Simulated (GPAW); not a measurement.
# Si K edge and coordination

How does the coordination of the absorber show at the Si K edge?

Each spectrum comes from a core-hole supercell calculation (GPAW, LDA, excited-electron core hole (neutral cell), supercells with 6.9 to 7.4 Å between holes, Gaussian full width 0.9 eV up to 4 eV, rising linearly to 3.5 eV at 25 eV). Logs are left out.

## Step 1: The absorbers

| crystal | absorber's surroundings | own zero (eV) | rising edge (eV) | first and strongest maxima up to 24 eV above its own zero, eV (height) |
| --- | --- | --- | --- | --- |
| SrSi (Cmcm) | 2 Si at 2.51 Å (bent, 107°, site symmetry m2m) | 1828.0 | 1828.2 | 2.5 eV (1.18), 5.4 eV (1.77) and 19.8 eV (0.91) |
| CaSi2 (R-3m) | 3 Si at 2.41 Å (pyramidal, site symmetry 3m) | 1828.3 | 1828.5 | 1.9 eV (1.18), 4.3 eV (1.65), 9.7 eV (0.98) and 17.2 eV (0.92) |

The rising edge is the photon energy at which the scaled intensity first reaches 0.6 (total-energy differences, less 14.9 eV, the free-atom term for the hole's spin); it carries a common error. In the free atom LDA prices this hole about 8 eV below PBE, which is itself good to a few eV.

## Step 2: The spectra

Energy from 1828.0 eV, the lowest zero; each curve has a mean of 1 over its first 20 eV:

```csv
E (eV),SrSi,CaSi2
-2.00,0.00,0.00
-1.25,0.00,0.00
-0.50,0.09,0.03
0.25,0.69,0.47
1.00,0.87,0.79
1.75,0.97,1.11
2.50,1.18,1.15
3.25,1.16,1.09
4.00,1.48,1.44
4.75,1.67,1.63
5.50,1.77,1.46
6.25,1.56,1.39
7.00,1.41,1.26
7.75,1.25,1.07
8.50,0.96,0.92
9.25,0.79,0.95
10.00,0.77,0.98
10.75,0.79,0.93
11.50,0.75,0.82
12.25,0.71,0.75
13.00,0.73,0.78
13.75,0.76,0.87
14.50,0.76,0.90
15.25,0.76,0.86
16.00,0.78,0.83
16.75,0.81,0.89
17.50,0.83,0.92
18.25,0.87,0.87
19.00,0.90,0.79
19.75,0.91,0.75
20.50,0.90,0.75
21.25,0.87,0.78
22.00,0.83,0.79
22.75,0.80,0.78
23.50,0.77,0.77
24.25,0.75,0.77
25.00,0.73,0.78
25.75,0.71,0.81
26.50,0.70,0.81
27.25,0.70,0.78
28.00,0.70,0.73
28.75,0.70,0.67
```

## Step 3: Reading

After the best relative shift (up to 4 eV allowed) the shapes differ by 13 % r.m.s. (of the curve's own r.m.s. level). Between 0 and 20 eV on the axis shown, they part most near 5.6 eV, where SrSi (Cmcm) is higher by 0.3. The rising edges coincide within 0.3 eV. A K edge sees empty p states on the absorber.

 Lifetime broadening is put in by hand, and intensities beyond about 20 eV depend on it. Meshes are coarse enough for small ripples in CaSi2 (R-3m). The structures are entries of the Crystallography Open Database and the Materials Project (computed), used as given.

Wall times in the study that this comes from, which may hold more runs than are used here (GPAW, LDA, cutoff 430 eV), all on 4 MPI ranks of Arm Neoverse V2, shared host:

| run | formula | atoms | k-mesh | spectrum's k-mesh | empty bands | core hole | wall time |
| --- | --- | --- | --- | --- | --- | --- | --- |
| SCF | CaSi2 | 3 | 8×8×8 | – | – | – | 20 s |
| SCF | CaSi2 | 12 | 3×3×3 | – | – | – | 18 s |
| core-level spectrum | CaSi2 | 12 | 3×3×3 | 4×4×4 | 163 | XCH | 3.3 min |
| SCF | SrSi | 4 | 6×6×6 | – | – | – | 13 s |
| SCF | SrSi | 16 | 4×4×3 | – | – | – | 95 s |
| core-level spectrum | SrSi | 16 | 4×4×3 | 5×5×4 | 265 | XCH | 25 min |

[Logs are printed without paths, hosts, clocks, repeated set-up lines and the standing remarks that a program may print on its own settings, such as how far it seeks lower states.]

[Hosts, paths, dates, database ids (printed as entryN), source tags and the programs' standing remarks are cut or masked in the printed files.]
